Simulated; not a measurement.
# Sr2ScSbO6: spectral function in the small cell's zone, part 2 of 2

Wanted: the spectral function A(k,E) of Sr2ScSbO6 along the parent's path. Spin–orbit coupling is left out of the bands unless a step names it.

DFT, r2SCAN, plane-wave PAW, default files, scalar-relativistic.

So far: Set-up; Effective bands.

## 2. Effective bands (continued)

Simulated valence spectra by photon energy, shown to 13 eV, since a deeper line would dwarf them at some energies; the 100 % can be that line's tail at the edge; this run's widths, added to any smearing of the DOS itself: Gaussian 0.2 eV, Lorentzian 0.1 eV plus 0.08 an eV of depth. Table of intensity by binding energy, zero at the valence-band maximum; values in % of the maximum within 13 eV:

```csv
binding energy (eV),21.2 eV,60 eV,1486.7 eV,5414.7 eV
-1.0,1.60,1.65,3.66,2.69
-0.5,3.10,3.16,4.78,3.14
0.0,25.0,25.1,17.6,6.30
0.5,73.2,73.3,48.1,14.7
1.0,89.4,89.3,61.2,20.1
1.5,76.0,76.5,59.4,21.7
2.0,76.3,77.3,63.8,25.5
2.5,45.7,46.2,40.8,20.5
3.0,24.8,25.0,26.3,17.4
3.5,13.4,13.1,24.3,21.8
4.0,36.8,35.0,72.7,71.1
4.5,25.0,23.8,50.9,51.4
5.0,6.67,6.48,18.1,18.1
5.5,2.68,2.74,12.0,12.3
6.0,1.80,1.96,12.4,13.7
6.5,1.90,2.20,17.0,21.0
7.0,4.00,4.74,36.7,52.4
7.5,7.14,8.47,64.1,96.3
8.0,2.69,3.28,29.7,40.2
8.5,1.10,1.45,18.8,21.5
9.0,0.639,0.952,17.3,17.9
9.5,0.443,0.768,18.4,18.0
10.0,0.336,0.698,20.9,19.9
10.5,0.268,0.687,24.6,23.2
11.0,0.222,0.720,30.0,28.3
11.5,-,0.799,38.0,35.8
12.0,-,0.937,50.1,47.4
12.5,-,1.17,69.6,66.3
```

Maxima picked by a test of local sharpness, so broad peaks and shoulders can be missing; peaks within 0.45 eV of a curve's cut are left out. Valence peaks, by row:

```csv
photon energy (eV),binding energy (eV),height (% of the maximum within 13 eV),main shell,its share (%)
21.2,7.406,7.451,O 2p,93.99
21.2,4.106,39.13,O 2p,86.22
21.2,1.806,84.11,O 2p,92.77
21.2,0.8056,100,O 2p,97.04
60,17.11,13.83,O 2s,83.47
60,14.91,9.451,Sr 4p,59.24
60,7.406,8.834,O 2p,80.14
60,4.106,37.22,O 2p,91.56
60,1.806,85.06,O 2p,92.66
60,0.8056,100,O 2p,98.02
1487,26.91,197.4,Sc 3p,96.19
1487,16.86,348.1,O 2s,64.4
1487,14.86,839.5,Sr 4p,92.52
1487,7.406,66.41,Sb 5s,51.9
1487,4.106,76.95,Sb 5p,48
1487,1.806,68.8,O 2p,58.43
1487,0.8556,66.37,O 2p,74.77
5415,26.91,87.92,Sc 3p,92.98
5415,16.71,275.8,O 2s,51.76
5415,14.86,823.4,Sr 4p,94.7
5415,7.406,100,Sb 5s,78.05
5415,4.106,75.79,Sb 5p,73.75
5415,1.856,26.38,O 2p,25.84
5415,0.8556,20.81,O 2p,40.95
```

Shapes are the site's partial DOS without matrix elements, which overweights lines from ligand s bands. The intensity by emission energy less the core level's binding energy, zero at the valence-band maximum; read off at these points; values in % of the unpolarised maximum:

```csv
emission energy less the core level's binding energy (eV),Sc L-alpha,O K,"O K, E along x","O K, E along y","O K, E along z"
-27.0,0.175,0.243,0.247,0.239,0.242
-26.0,0.213,0.180,0.183,0.177,0.180
-25.0,0.267,0.105,0.107,0.103,0.104
-24.0,0.347,0.0787,0.0800,0.0778,0.0784
-23.0,0.476,0.0735,0.0747,0.0728,0.0731
-22.0,0.702,0.0796,0.0808,0.0788,0.0790
-21.0,1.17,0.0991,0.101,0.0983,0.0984
-20.0,2.41,0.156,0.158,0.155,0.155
-19.0,5.74,0.301,0.306,0.300,0.299
-18.0,10.5,0.346,0.353,0.343,0.342
-17.2,13.4,0.329,0.339,0.323,0.323
-17.0,13.2,0.321,0.333,0.315,0.315
-16.0,7.58,0.363,0.388,0.351,0.350
-15.0,4.34,0.653,0.716,0.613,0.629
-14.0,2.17,0.415,0.450,0.386,0.409
-13.0,1.12,0.260,0.271,0.252,0.257
-12.0,0.801,0.263,0.268,0.259,0.261
-11.0,0.711,0.326,0.330,0.323,0.325
-10.0,0.781,0.473,0.478,0.470,0.472
-9.0,1.19,0.923,0.931,0.917,0.919
-8.0,4.09,3.88,3.92,3.85,3.86
-7.0,5.47,5.08,5.14,5.04,5.06
-6.0,3.14,2.60,2.62,2.60,2.58
-5.0,12.5,11.0,11.1,11.1,10.8
-4.0,35.7,30.8,31.1,30.3,30.9
-3.0,48.1,31.0,30.8,30.9,31.1
-2.0,99.8,80.5,80.9,80.1,80.5
-1.0,45.2,99.6,99.8,99.9,99.1
0.0,8.42,41.4,40.1,42.3,41.7
1.0,1.76,2.97,2.93,3.01,2.97
```

Shapes are the site's partial DOS without matrix elements, which overweights lines from ligand s bands. Emission peaks, by row:

```csv
line,energy (eV),height (%)
Sc L-alpha,-17.21,13.42
Sc L-alpha,-7.406,6.751
Sc L-alpha,-4.106,36.53
Sc L-alpha,-2.006,100
O K,-7.406,6.447
O K,-4.106,31.47
O K,-0.9056,100
"O K, E along x",-7.406,6.521
"O K, E along x",-4.106,31.86
"O K, E along x",-0.9556,99.96
"O K, E along y",-7.406,6.399
"O K, E along y",-4.106,31.06
"O K, E along y",-0.9056,100.4
"O K, E along z",-7.406,6.422
"O K, E along z",-4.106,31.5
"O K, E along z",-0.9056,99.86
```

Recipe: projected DOS times atomic cross section and asymmetry factor (unpolarised light, 90° from the beam), occupied states only, Fermi edge at 77 K, a Lorentzian width of 0.1 eV growing by 0.08 eV per eV of binding energy, and a resolution of 0.2 eV. Curves are cut 10 eV under the photon energy, above any shell that the free atom's threshold puts out of reach, or at the lower edge of the window: 11.2 eV at 21.2 eV, 27.9 eV at 60 eV, 27.9 eV at 1486.7 eV and 27.9 eV at 5414.7 eV. A star in tables and legends marks shells that hold the states left over by the projection (1.1 % of the filled ones), a stand-in for orbitals that the files don't project on. Matrix elements of the solid and inelastic losses aren't modelled, nor non-dipole terms, which matter above 3 keV.

Share of each shell in the spectrum's area (%), by photon energy:

```csv
shell,21.2 eV,60 eV,1486.7 eV,5414.7 eV
O 2s,0.0,12.9,25.6,20.5
O 2p,93.5,76.9,3.9,0.8
Sb 5s,0.0,0.2,1.9,5.1
Sb 5p,1.4,0.1,2.2,4.0
Sc 3p,0.0,1.1,14.5,7.5
Sc 3d,3.8,3.8,0.2,0.0
Sr 4p,0.0,3.7,50.0,60.4
```

At this lattice the functional leaves a pressure of -5.4 GPa, which narrows the bands against the functional's own equilibrium.

## 3. What came out

```
least gap of the main run, on its meshes and path                                                       : 4.14 eV
valence top among the solved points                                                                     : 0.00 eV, weight 0.81 at (0.83, 0.83, 0.00) of the small cell's zone
conduction bottom among the solved points                                                               : 4.14 eV, weight 0.98 at (0.50, 0.50, 0.00) of the small cell's zone
weight of the stored levels near the edges (6 eV each way at most) held by levels of under half a state : 11 %, in 14.6 levels a point
strongest listed peak within 13 eV of the zero, at 1486.7 eV                                            : 4.1 eV binding, led by Sb 5p
strongest listed peak within 13 eV of the zero, at 21.2 eV                                              : 0.8 eV binding, mostly O 2p
Sc 3d centre of the filled part                                                                         : -5.02 eV (1.5 states an atom)
```

**Reading.** In Sr2ScSbO6, 76 % of the unfolded weight of the stored levels near the edges (6 eV each way at most) lies in levels of weight 0.8 or more, which follow one band of the small cell, and 11 % in levels under 0.5 (counting the strongest levels, 40 or so a point); close or degenerate levels can share a band's weight without a visible splitting, and the cell has a gap of 4.14 eV. At 21.2 eV the valence spectrum has its highest listed peaks within 10.8 eV at 0.8 eV (O 2p), 1.8 eV (O 2p) and 4.1 eV (O 2p). At 1486.7 eV the valence spectrum has its highest listed peaks within 13 eV at 0.9 eV (O 2p), 1.8 eV (O 2p), 4.1 eV (mixed, Sb 5p leading) and 7.4 eV (Sb 5s), and the deeper Sr 4p line at 14.9 eV is higher still (without the spin–orbit splitting that a measurement shows). The shell named is the one with most of the intensity, cross sections included, not always the one with most states there. The structure comes from a computed Materials Project entry, not from a measurement. Spin–orbit coupling is left out, which matters for the heavy atoms here. Semilocal Kohn–Sham gaps are too small. The cell isn't relaxed at this level (forces up to 0.35 eV/Å). The small cell is a construct: the lattice that results if the sites told apart by the superstructure are taken as alike. No such crystal need exist. Point labels of the unfolded spectra are those of the small cell's ideal zone; band tables of other cells use their own zones, and a strained cell shifts the points a little. In an ordered cell, fractional weights come from the new period, which folds the small cell's bands onto each other and mixes them.

Cost of the run (SCF, states at listed k-points, bands and DOS, r2SCAN, Sr2ScSbO6, 20 atoms, k-mesh 6×4×4, cutoff 500 eV, dense mesh 8×6×6): 3.2 min of wall time on 4 threads of Arm Neoverse V2, shared host.

[Logs are printed without paths, hosts, clocks, repeated set-up lines and the standing remarks that a program may print on its own settings, such as how far it seeks lower states.]

[Hosts, paths, dates, database ids (printed as entryN), source tags and the programs' standing remarks are cut or masked in the printed files.]

[Maps of the electrostatic potential energy from the program leave out the sawtooth potential of an applied field or a dipole correction, so their vacuum need not be flat; work functions include it.]
